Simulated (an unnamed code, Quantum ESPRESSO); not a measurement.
# BAs (001), zinc blende: biaxial strain and the free axis

A thin film takes the in-plane lattice of its substrate and is free along the normal. How do the free axis and the stress follow the misfit? The strained cell has c along the film normal; unstrained it is a = 3.3712 Å, b = 3.3712 Å, c = 4.7676 Å, α = 90.00°, β = 90.00°, γ = 90.00°, with 4 atoms.

Calculated with the unnamed code, PBEsol, PAW files of the set soft_1, cutoff 600 eV, Fermi–Dirac smearing 0.02 eV, k-mesh 8×8×6, no spin polarisation, no spin-orbit coupling.

Relaxed positions at 0 %:

```csv
atom,x,y,z
As,0.5000,0.0000,0.7500
As,0.0000,0.5000,0.2500
B,0.0000,0.0000,0.0000
B,0.5000,0.5000,0.5000
```

```
ε∥ (%)   a (Å)   c (Å)  ε⊥ (%)  σ (GPa, tension positive)
    −3  3.2701  4.8403   1.525                     −10.54
    −1  3.3375  4.7914   0.500                      −3.28
     0  3.3712  4.7671  −0.010                      −0.03
     1  3.4049  4.7428  −0.521                       2.99
     2  3.4386  4.7176  −1.049                       5.77
     3  3.4723  4.6926  −1.574                       8.34
```

**Question.** A film of this kind shows the reflection with d = c/4 at 2θ = 79.548° (Cu Kα1, λ = 1.5406 Å). What are its in-plane strain and stress?

Least squares with y = y0 + y1 ε + y2 ε² (ε in %) gives ε⊥ = −0.009 + (−0.5160) ε + (−0.0017) ε² and σ = −0.03 + (3.144) ε + (−0.119) ε² GPa. The linear terms put the ratio of free to applied strain at −0.516 and the biaxial modulus at 314 GPa.

Bragg's law gives c = 4λ/(2 sin θ) = 4.8162 Å, so ε⊥ = 1.019 %. Solving the quadratic for the root near zero gives ε∥ = −2.01 % and σ = −6.82 GPa. The run was made at −2 % and its stress is −6.77 GPa.

For a cubic crystal strained in (001), ε⊥/ε∥ = −R with R = 2C12/C11, the modulus is C11 + C12 − 2C12²/C11 = C11(1 + R/2 − R²/2), so C11 = 280 GPa and C12 = 72 GPa. Measured: C11 = 285 and C12 = 79.5 GPa (arxiv:1911.11281), a ratio of 0.558.

The negative ε² term means that the crystal stiffens in compression and softens in tension.

The same fit over all rows at other levels or in other programs gives the strain ratio = −0.527 with PBEsol (Quantum ESPRESSO, GBRV).

Measured cost of this study's runs, whether or not they are used above (PBEsol, BAs), on shared hosts:

| program | run | atoms | k-mesh | cutoff | hardware | runs | wall time |
| --- | --- | --- | --- | --- | --- | --- | --- |
| unnamed code | cell relaxation | 2 | 10×10×10 | 600 eV | 8 threads of Arm Neoverse N1 | 1 | 3.8 s |
| unnamed code | cell relaxation and bands | 4 | 8×8×6 | 600 eV | 8 threads of Arm Neoverse N1 | 7 | 13 to 17 s each |

[Logs are printed without paths, hosts, clocks, repeated set-up lines and the standing remarks that a program may print on its own settings, such as how far it seeks lower states.]

[This study's Quantum ESPRESSO runs used version 7.5.]
